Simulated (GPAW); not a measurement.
## Ti K-edge XANES of Ti on a Zr site in ZrSi2

What would an atomic-resolution core-loss or X-ray measurement see at and around this defect? System: Ti on a Zr site in ZrSi2.

Program: GPAW 26.7.0. Level of theory: X-ray absorption from dipole matrix elements to empty bands, plane-wave PAW PBE. Results are calculated unless marked as measured.

The database entry behind the starting cell differs from later determinations by our own check (a about 0.3 % long), so it need not match the best structure at ambient conditions.

### 1. Starting point

The cell holds 24 atoms: 1 Ti, 7 Zr and 16 Si. Its edges and angles: a = 7.412 Å, b = 7.597 Å, c = 8.226 Å, α = 83.7°, β = 116.8°, γ = 104.1°. It derives from ZrSi2. Ti on a Zr site, neutral, in a 24-site supercell of ZrSi2.

### 2. Relaxation

Bond lengths around the absorber set the edge shape, so the atoms are relaxed before any spectrum.

Input file relax.py:

```python
import numpy as np
from ase import Atoms
from ase.parallel import parprint, paropen
from gpaw import GPAW, PW, FermiDirac, Mixer, MixerDif, setup_paths
from ase.optimize import BFGS

atoms = Atoms('TiZr7Si16',
    cell=[[-7.412, 0, 0],
     [1.853, -7.3675, 0],
     [3.706, 0, 7.344]],
    scaled_positions=[[0.6152, 0.2108, 0.125],
     [0.8652, 0.2108, 0.625],
     [0.1152, 0.2108, 0.125],
     [0.3652, 0.2108, 0.625],
     [0.1348, 0.7892, 0.375],
     [0.3848, 0.7892, 0.875],
     [0.6348, 0.7892, 0.375],
     [0.8848, 0.7892, 0.875],
     [0.9377, 0.5008, 0.125],
     [0.1877, 0.5008, 0.625],
     [0.4377, 0.5008, 0.125],
     [0.6877, 0.5008, 0.625],
     [0.8123, 0.4992, 0.375],
     [0.0623, 0.4992, 0.875],
     [0.3123, 0.4992, 0.375],
     [0.5623, 0.4992, 0.875],
     [0.7864, 0.8956, 0.125],
     [0.0364, 0.8956, 0.625],
     [0.2864, 0.8956, 0.125],
     [0.5364, 0.8956, 0.625],
     [0.9636, 0.1044, 0.375],
     [0.2136, 0.1044, 0.875],
     [0.4636, 0.1044, 0.375],
     [0.7136, 0.1044, 0.875]],
    pbc=True)
atoms.calc = GPAW(legacy_gpaw=True, mode=PW(400, force_complex_dtype=True), xc='PBE', setups={},
    kpts={'size': (3, 3, 3), 'gamma': True}, occupations=FermiDirac(0.08),
    charge=0, mixer=Mixer(0.1, 5, 50), maxiter=150,
    convergence={'density': 0.0001, 'eigenstates': 1e-6}, txt='relax.txt')
steps = []
opt = BFGS(atoms, logfile='-')
opt.attach(lambda: steps.append([atoms.get_potential_energy(), float(np.linalg.norm(atoms.get_forces(), axis=1).max())]))
done = opt.run(fmax=0.06, steps=35)
out = dict(done=bool(done), steps=steps, frac=atoms.get_scaled_positions().tolist())
import json
with paropen('out.json', 'w') as f:
    json.dump(out, f)
```

Command:

```sh
$ OMP_NUM_THREADS=1 mpirun -n 4 gpaw python relax.py
```

Numbers of over 12 decimals in the logs are rounded to 6 here.

Log:

```text
Input parameters:
  convergence: {density: 0.0001,
                eigenstates: 1e-06}
  kpts: {gamma: True,
         size: (3, 3, 3)}
  maxiter: 150
  mixer: {backend: pulay,
          beta: 0.1,
          method: separate,
          nmaxold: 5,
          weight: 50}
  mode: {ecut: 400.0,
         force_complex_dtype: True,
         name: pw}
  occupations: {fixmagmom: False,
                name: fermi-dirac,
[...]
23 Si    0.00704    0.00879    0.04025
Step     Time          Energy          fmax
BFGS:    0 01:34:49     -159.769878        0.608095
BFGS:    1 01:35:14     -159.800558        0.512085
BFGS:    2 01:35:51     -159.888555        0.163406
BFGS:    3 01:36:13     -159.892978        0.162426
BFGS:    4 01:36:38     -159.899870        0.134726
BFGS:    5 01:37:03     -159.903692        0.088654
BFGS:    6 01:37:25     -159.905159        0.067678
BFGS:    7 01:37:44     -159.905890        0.050170
[key lines of the parts left out:]
Converged after 6 iterations.
Dipole moment: (1.429426, -2.443642, 2.395466) |e|*Ang
Free energy:   -159.905890
Fermi level: 9.60165
```

It took 4 min on 4 MPI ranks of Intel Xeon 6975P-C (Granite Rapids), shared host; peak memory 0.46 GiB; 16 min of CPU time.

In 7 steps the energy fell by 139 meV (energies extrapolated to zero smearing) and the largest force to 0.050 eV/Å. Atom 24 (Si; the text counts from 1, the script from 0) is among those that moved most, by 0.08 Å.

### 3. The field without a hole

A plain self-consistent run shows whether there is a gap, which decides the set-up of the core-hole run.

Input file scf.py:

```python
import numpy as np
from ase import Atoms
from ase.parallel import parprint, paropen
from gpaw import GPAW, PW, FermiDirac, Mixer, MixerDif, setup_paths
from gpaw.test import gen
setup_paths.insert(0, '.')
gen('Ti', name='nch1s', xcname='PBE', corehole=(1, 0, 0), write_xml=True)
from gpaw.mpi import world
world.barrier()

atoms = Atoms('TiZr7Si16',
    cell=[[-7.412, 0, 0],
     [1.853, -7.3675, 0],
     [3.706, 0, 7.344]],
    scaled_positions=[[0.6161246, 0.2130253, 0.1249998],
     [0.8665119, 0.208477, 0.6285533],
     [0.1148992, 0.2088527, 0.125],
     [0.3629587, 0.208477, 0.6214468],
     [0.1335088, 0.7895654, 0.3736372],
     [0.3847315, 0.7879501, 0.8747765],
     [0.6349549, 0.7879501, 0.3752234],
     [0.8848715, 0.7895654, 0.8763628],
     [0.9320897, 0.4940401, 0.1250002],
     [0.1862703, 0.4983131, 0.6247814],
     [0.4389957, 0.4938865, 0.1250002],
     [0.6864891, 0.4983131, 0.6252191],
     [0.8102413, 0.4949073, 0.3716192],
     [0.0631431, 0.5001425, 0.8755585],
     [0.3125844, 0.5001425, 0.3744411],
     [0.5636219, 0.4949072, 0.8783805],
     [0.7835154, 0.8954715, 0.125],
     [0.0366199, 0.8963447, 0.6251132],
     [0.2889738, 0.8946719, 0.125],
     [0.5365067, 0.896345, 0.6248868],
     [0.9577036, 0.1121981, 0.3716217],
     [0.2235078, 0.1118574, 0.878538],
     [0.4699702, 0.1118579, 0.3714617],
     [0.7110817, 0.1121986, 0.8783789]],
    pbc=True)
atoms.calc = calc = GPAW(legacy_gpaw=True, mode=PW(400, force_complex_dtype=True), xc='PBE', setups={0: 'nch1s'},
    kpts={'size': (2, 2, 2), 'gamma': True}, occupations=FermiDirac(0.05),
    charge=0, mixer=Mixer(0.1, 5, 50), maxiter=150,
    convergence={'density': 0.0001, 'eigenstates': 1e-6}, txt='scf.txt')
energy = atoms.get_potential_energy() + calc.get_reference_energy()
ef = calc.get_fermi_level()
out = dict(energy=energy, fermi=ef, forces=atoms.get_forces().tolist())
parprint(f'all-electron energy {energy:.4f} eV, Fermi level {ef:.4f} eV')
ev = np.array([[calc.get_eigenvalues(k, s) for k in range(len(calc.get_ibz_k_points()))] for s in range(calc.get_number_of_spins())])
out['homo'], out['lumo'], out['counts'] = ev[ev < ef].max(), ev[ev > ef].min(), sorted(set((ev < ef).sum((0, 2)).tolist()))
out['filled'] = (ev[:, 0] < ef).sum(1).tolist()
import json
with paropen('out.json', 'w') as f:
    json.dump(out, f)
```

Command:

```sh
$ OMP_NUM_THREADS=1 mpirun -n 4 gpaw python scf.py
```

Log:

```text
Input parameters:
  convergence: {density: 0.0001,
                eigenstates: 1e-06}
  kpts: {gamma: True,
         size: (2, 2, 2)}
  maxiter: 150
  mixer: {backend: pulay,
          beta: 0.1,
          method: separate,
          nmaxold: 5,
          weight: 50}
  mode: {ecut: 400.0,
         force_complex_dtype: True,
         name: pw}
  occupations: {fixmagmom: False,
                name: fermi-dirac,
                width: 0.05}
  setups: {0: nch1s}
  xc: PBE

Initialize ...

[... PAW data sets ...]

Reference energy: -834660.521399  # eV

Spin-paired calculation

[... convergence settings ...]
Symmetries present (total): 1
  [... symmetry matrices ...]

8 k-points: 2 x 2 x 2 Monkhorst-Pack grid + [1/4,1/4,1/4]
8 k-points in the irreducible part of the Brillouin zone
       k-points in crystal coordinates                weights
   0:     0.00000000    0.00000000    0.00000000          1/8
   1:     0.00000000    0.00000000    0.50000000          1/8
   2:     0.00000000    0.50000000    0.00000000          1/8
   3:     0.00000000    0.50000000    0.50000000          1/8
   4:     0.50000000    0.00000000    0.00000000          1/8
   5:     0.50000000    0.00000000    0.50000000          1/8
   6:     0.50000000    0.50000000    0.00000000          1/8
   7:     0.50000000    0.50000000    0.50000000          1/8

Wave functions: Plane wave expansion
  Cutoff energy: 400.000 eV
  Number of coefficients (min, max): 7250, 7312
  Pulay-stress correction: 0.000000 eV/Ang^3 (de/decut=0.000000)
  Using FFTW library
  Wavefunction extrapolation:
    Improved wavefunction reuse through dual PAW basis

Occupation numbers: Fermi-Dirac:
  width: 0.0500  # eV

Eigensolver
   Davidson(niter=2)

Densities:
  Coarse grid: 35*36*40 grid
  Fine grid: 70*72*80 grid
  Total Charge: 0.000000

Density mixing:
  Method: separate
  Backend: pulay
  Linear mixing parameter: 0.1
  old densities: 5
  Width of damping distribution: 1.1
  Damping of long wavelength oscillations: 50

[... Hamiltonian set-up ...]
Number of atoms: 24
Number of atomic orbitals: 168
Number of bands in calculation: 100
Number of valence electrons: 160
Bands to converge: occupied

... initialized

Initializing position-dependent things.

Density initialized from atomic densities
Creating initial wave functions:
  100 bands from LCAO basis set

                    Si       Si
                       Si
               Zr               Si
                 Zr     ZrZr
           Si     SiSi     Si

              Si     SiSi     Si
               TiZr     ZrZr
         Si       Si

            Si       Si

Atomic positions and initial magnetic moments

Positions:
   0 Ti    -3.708730   -1.569464    0.917999    ( 0.0000,  0.0000,  0.0000)
   1 Zr    -3.706860   -1.535954    4.616095    ( 0.0000,  0.0000,  0.0000)
   2 Zr    -0.001379   -1.538722    0.918000    ( 0.0000,  0.0000,  0.0000)
   3 Zr    -0.000860   -1.535954    4.563905    ( 0.0000,  0.0000,  0.0000)
   4 Zr     1.858197   -5.817123    2.743992    ( 0.0000,  0.0000,  0.0000)
   5 Zr     1.850363   -5.805222    6.424359    ( 0.0000,  0.0000,  0.0000)
   6 Zr    -1.855636   -5.805222    2.755641    ( 0.0000,  0.0000,  0.0000)
[...]
21 Si     1.806494   -0.824109    6.451983    ( 0.0000,  0.0000,  0.0000)
  22 Si    -1.899509   -0.824113    2.728015    ( 0.0000,  0.0000,  0.0000)
  23 Si    -1.807361   -0.826623    6.450815    ( 0.0000,  0.0000,  0.0000)

Unit cell:
           periodic     x           y           z      points  spacing
  1. axis:    yes   -7.412000    0.000000    0.000000    35     0.1845
  2. axis:    yes    1.853000   -7.367500    0.000000    36     0.2047
  3. axis:    yes    3.706000    0.000000    7.344000    40     0.1836

  Lengths:   7.412000   7.596951   8.226103
  Angles:   83.691183 116.776865 104.117642

Effective grid spacing dv^(1/3) = 0.1996

iter:   1  -159.960927
iter:   2  -160.002937   -0.96  -1.22
iter:   3  -159.723279   -1.73  -1.26
iter:   4  -159.820811   -1.52  -1.40
iter:   5  -159.758457   -2.46  -1.78
iter:   6  -159.752611c  -2.48  -2.15
iter:   7  -159.744056c  -3.22  -2.39
iter:   8  -159.741593c  -3.61  -2.47
iter:   9  -159.739356c  -4.14  -2.62
iter:  10  -159.738385c  -4.21  -2.87
iter:  11  -159.738250c  -4.76  -3.17
iter:  12  -159.738249c  -5.28  -3.44
iter:  13  -159.738244c  -6.01c -3.66
iter:  14  -159.738234c  -6.22c -3.73
iter:  15  -159.738231c  -6.49c -3.95
iter:  16  -159.738232c  -6.82c -4.10c

Converged after 16 iterations.

Dipole moment: (1.422344, -2.422224, 2.398471) |e|*Ang

Energy contributions relative to reference atoms: (reference = -834660.521399)

Kinetic:       +125.877268
Potential:     -110.376681
External:        +0.000000
XC:            -176.682537
Entropy (-ST):   -0.058600
Local:           +1.473017
SIC:             +0.000000
--------------------------
Free energy:   -159.767532
Extrapolated:  -159.738232

Showing only first 2 kpts
 Kpt  Band  Eigenvalues  Occupancy
  0    78      9.55431    0.45249
  0    79      9.58678    0.26499
  0    80      9.69278    0.03600
  0    81      9.79670    0.00458

  1    78      9.11363    1.99898
  1    79      9.15500    1.99768
  1    80      9.22936    1.98976
  1    81      9.65540    0.07455

Fermi level: 9.49282

No gap
No difference between direct/indirect transitions

Forces in eV/Ang:
  0 Ti    0.06491    0.03999    0.00001
  1 Zr    0.05482   -0.04886   -0.02162
  2 Zr    0.06212   -0.01331   -0.00000
  3 Zr    0.05483   -0.04888    0.02162
  4 Zr   -0.07627    0.02301    0.00929
  5 Zr   -0.05594   -0.04111    0.02271
  6 Zr   -0.05596   -0.04110   -0.02270
[...]
21 Si   -0.02079   -0.07700    0.05180
 22 Si   -0.02080   -0.07701   -0.05179
 23 Si   -0.01650   -0.08126    0.02825
Scalar-relativistic atomic PBE calculation for Ti (Titanium, Z=22)
Core hole in 1s state (1s occupation: 2.0)
600 radial gridpoints.
|------------------------------------------------|
|------------------------------------------------|
[... the atom generator's iteration count ...]

Energy contributions:
-------------------------
Kinetic:     +860.511654
XC:           -41.917692
Potential:  -1672.060769
-------------------------
Total:       -853.466807

state      eigenvalue         ekin         rmax
-----------------------------------------------
1s^2.0 :  -178.884102   236.117456        0.046
2s^2.0 :   -19.728922    40.906723        0.269
2p^6.0 :   -16.326572    39.665249        0.220
3s^2.0 :    -2.301366     8.380954        0.869
3p^6.0 :    -1.428160     7.112963        0.902
3d^2.0 :    -0.156485     3.683416        0.981
4s^2.0 :    -0.164137     0.832643        2.921
4p^0.0 :    -0.053893     0.437167        3.813
-----------------------------------------------
(units: Bohr and Hartree)

Generating PAW setup
Kinetic energy of the core from tauc = 796.397006
Cutoffs:
rc(s)=2.400
rc(p)=2.000
rc(d)=2.000
rc(vbar)=1.800
rc(comp)=2.300
rc(nct)=2.400

Kinetic energy of the core states: 792.039849
Charge: 0.0
Core electrons: 10.0
Valence electrons: 12.0
Pseudo-core charge: 0.000001
Shape function alpha=1.890
Pseudo-electron charge 6.356241
state    eigenvalue         norm
--------------------------------
3s(2) :    -2.301366     0.296262
4s(2) :    -0.164137     0.992018
3p(6) :    -1.428160     0.433832
4p(0) :    -0.053893     0.982293
3d(2) :    -0.156485     0.588344
*d    :     0.843515
--------------------------------

Diagonalizing with gridspacing h=0.050

state   all-electron     PAW
-------------------------------
3s:      -2.301366    -2.301666
3p:      -1.428160    -1.428851
3d:      -0.156485    -0.156983
*f:                    0.063889
-------------------------------
all-electron energy -834820.2596 eV, Fermi level 9.4928 eV
```

Elapsed: 35 s, on 4 MPI ranks; peak memory 0.4 GiB.

The mesh shows no gap, so the system is treated as a metal and the core electron is put at the Fermi level (neutral cell).

### 4. Cell without a hole, the energy reference

The photon energy needs a difference of total energies, so the cell and mesh of the coming hole run are first run without a hole.

Edit scf.py of step 3 so:

```diff
@@ -40,3 +40,3 @@
 atoms.calc = calc = GPAW(legacy_gpaw=True, mode=PW(400, force_complex_dtype=True), xc='PBE', setups={0: 'nch1s'},
-    kpts={'size': (2, 2, 2), 'gamma': True}, occupations=FermiDirac(0.05),
+    kpts={'size': (3, 2, 3), 'gamma': True}, occupations=FermiDirac(0.1),
     charge=0, mixer=Mixer(0.1, 5, 50), maxiter=150,
```

Log:

```text
Input parameters:
  convergence: {density: 0.0001,
                eigenstates: 1e-06}
  kpts: {gamma: True,
         size: (3, 2, 3)}
  maxiter: 150
  mixer: {backend: pulay,
          beta: 0.1,
          method: separate,
          nmaxold: 5,
          weight: 50}
  mode: {ecut: 400.0,
         force_complex_dtype: True,
         name: pw}
  occupations: {fixmagmom: False,
                name: fermi-dirac,
[...]
4s(2) :    -0.164137     0.992018
3p(6) :    -1.428160     0.433832
4p(0) :    -0.053893     0.982293
3d(2) :    -0.156485     0.588344
*d    :     0.843515
--------------------------------

Diagonalizing with gridspacing h=0.050

state   all-electron     PAW
-------------------------------
3s:      -2.301366    -2.301666
3p:      -1.428160    -1.428851
3d:      -0.156485    -0.156983
*f:                    0.063889
-------------------------------
all-electron energy -834820.2712 eV, Fermi level 9.5851 eV
[key lines of the parts left out:]
Converged after 15 iterations.
Dipole moment: (1.428560, -2.443558, 2.396476) |e|*Ang
Free energy:   -159.894436
Fermi level: 9.58508
```

It took 39 s on 4 MPI ranks; peak memory 0.33 GiB; 2.6 min of CPU time.

Reference energy: -834820.271 eV with the cores included.

(Part 1 of 3 ends here.)

[Banner, clock and machine lines of the logs are left out without a mark of their own.]

[Logs are printed without paths, hosts, clocks, repeated set-up lines and the standing remarks that a program may print on its own settings, such as how far it seeks lower states.]

[Hosts, paths, dates, database ids (printed as entryN), source tags and the programs' standing remarks are cut or masked in the printed files.]

[Lists of maxima count a maximum above −3 eV only where it reaches 4 % of the highest in the window and stands out from its surroundings by 2 % of it (1.5 % where it reaches 55 %); shoulders and weaker maxima are passed over, and of the rest the first, up to two pre-edge ones and the few strongest are named.]
